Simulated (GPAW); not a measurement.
Consider BaS3 (P-42_1m).

```
Ba S
1.0
     6.95196    0.00000    0.00000
     0.00000    6.95196    0.00000
     0.00000    0.00000    4.21601
Ba S
2 6
Direct
  0.00000 0.00000 0.00000
  0.50000 0.50000 0.00000
  0.17788 0.67788 0.52481
  0.32212 0.17788 0.47519
  0.00000 0.50000 0.78849
  0.50000 0.00000 0.21151
  0.82212 0.32212 0.52481
  0.67788 0.82212 0.47519
```

Absorber: atom 3, with 1 S at 2.07 Å, 2 Ba at 3.25 Å, 2 Ba at 3.38 Å, 2 S at 3.43 to 3.50 Å and 5 S at 3.56 to 3.62 Å (12-fold, site symmetry m). Method: GPAW, LDA, full core hole (charged cell), 16-atom cell with 8.1 Å between holes, 4×4×4 k points, dipole transitions, Gaussian full width 0.9 eV up to 4 eV, rising linearly to 3.5 eV at 25 eV.

Question: What does the S K edge look like?

Main maxima up to 24 eV above the zero (height): 0.2 eV (3.19), 1.6 eV (0.82), 4.5 eV (1.59), 8.0 eV (0.98) and 17.8 eV (1.09). A K edge sees empty p states on the absorber. The total-energy difference plus the lowest empty eigenvalue puts the zero at 2473.76 eV. One term is added: -16.82 eV, since the hole is spin-paired here and a spin-polarised one costs that much less in the free atom (computed apart). The photon energy is then 2456.94 eV. The functional and the charged cell's background leave an error in such absolute values: in the free atom LDA prices this hole 9.1 eV below PBE (computed apart), and PBE is itself good to a few eV.

The S K spectrum (energy from the lowest empty level; intensity scaled to a mean of 1 over the first 20 eV; polarised curves are means over the symmetry-equivalent atoms):

```csv
E (eV),isotropic,ε ⊥ c,ε ∥ c
-2.0,0.00,0.00,0.00
-1.0,0.03,0.04,0.01
0.0,2.78,3.57,1.19
1.0,0.75,0.73,0.80
2.0,0.63,0.38,1.12
3.0,0.48,0.54,0.38
4.0,1.36,1.21,1.68
5.0,1.43,1.38,1.54
6.0,0.93,0.89,1.02
7.0,0.88,0.87,0.90
8.0,0.98,1.02,0.89
9.0,0.92,1.00,0.75
10.0,0.87,0.88,0.85
11.0,0.89,0.85,0.98
12.0,0.88,0.84,0.95
13.0,0.86,0.87,0.83
14.0,0.85,0.89,0.77
15.0,0.88,0.88,0.86
16.0,0.97,0.93,1.05
17.0,1.07,1.03,1.14
18.0,1.09,1.09,1.09
19.0,1.04,1.06,0.99
20.0,0.95,0.99,0.88
21.0,0.87,0.91,0.81
22.0,0.81,0.83,0.79
23.0,0.78,0.76,0.80
24.0,0.76,0.73,0.83
25.0,0.78,0.74,0.87
26.0,0.84,0.80,0.93
27.0,0.90,0.87,0.97
28.0,0.93,0.91,0.97
29.0,0.91,0.90,0.93
30.0,0.85,0.85,0.85
```

The crystal has 2 inequivalent S sites and not all are shown here, while a measurement adds them all. The mesh is coarse (0.25 Å⁻¹ between points), so small maxima may be mesh ripples. The structure is a computed Materials Project entry and may be a hypothetical form.

What the underlying runs cost (GPAW, LDA, BaS3, cutoff 430 eV), all on 4 MPI ranks of Arm Neoverse V2, shared host:

| run | atoms | k-mesh | spectrum's k-mesh | empty bands | core hole | wall time |
| --- | --- | --- | --- | --- | --- | --- |
| SCF | 8 | 4×4×6 | – | – | – | 38 s |
| core-level spectrum | 16 | 3×3×3 | 4×4×4 | 244 | FCH | 16 min |

[Banner, clock and machine lines of the logs are left out without a mark of their own.]

[Logs are printed without paths, hosts, clocks, repeated set-up lines and the standing remarks that a program may print on its own settings, such as how far it seeks lower states.]

[Hosts, paths, dates, database ids (printed as entryN), source tags and the programs' standing remarks are cut or masked in the printed files.]

[Lists of maxima count a maximum above −3 eV only where it reaches 4 % of the highest in the window and stands out from its surroundings by 2 % of it (1.5 % where it reaches 55 %); shoulders and weaker maxima are passed over, and of the rest the first, up to two pre-edge ones and the few strongest are named.]
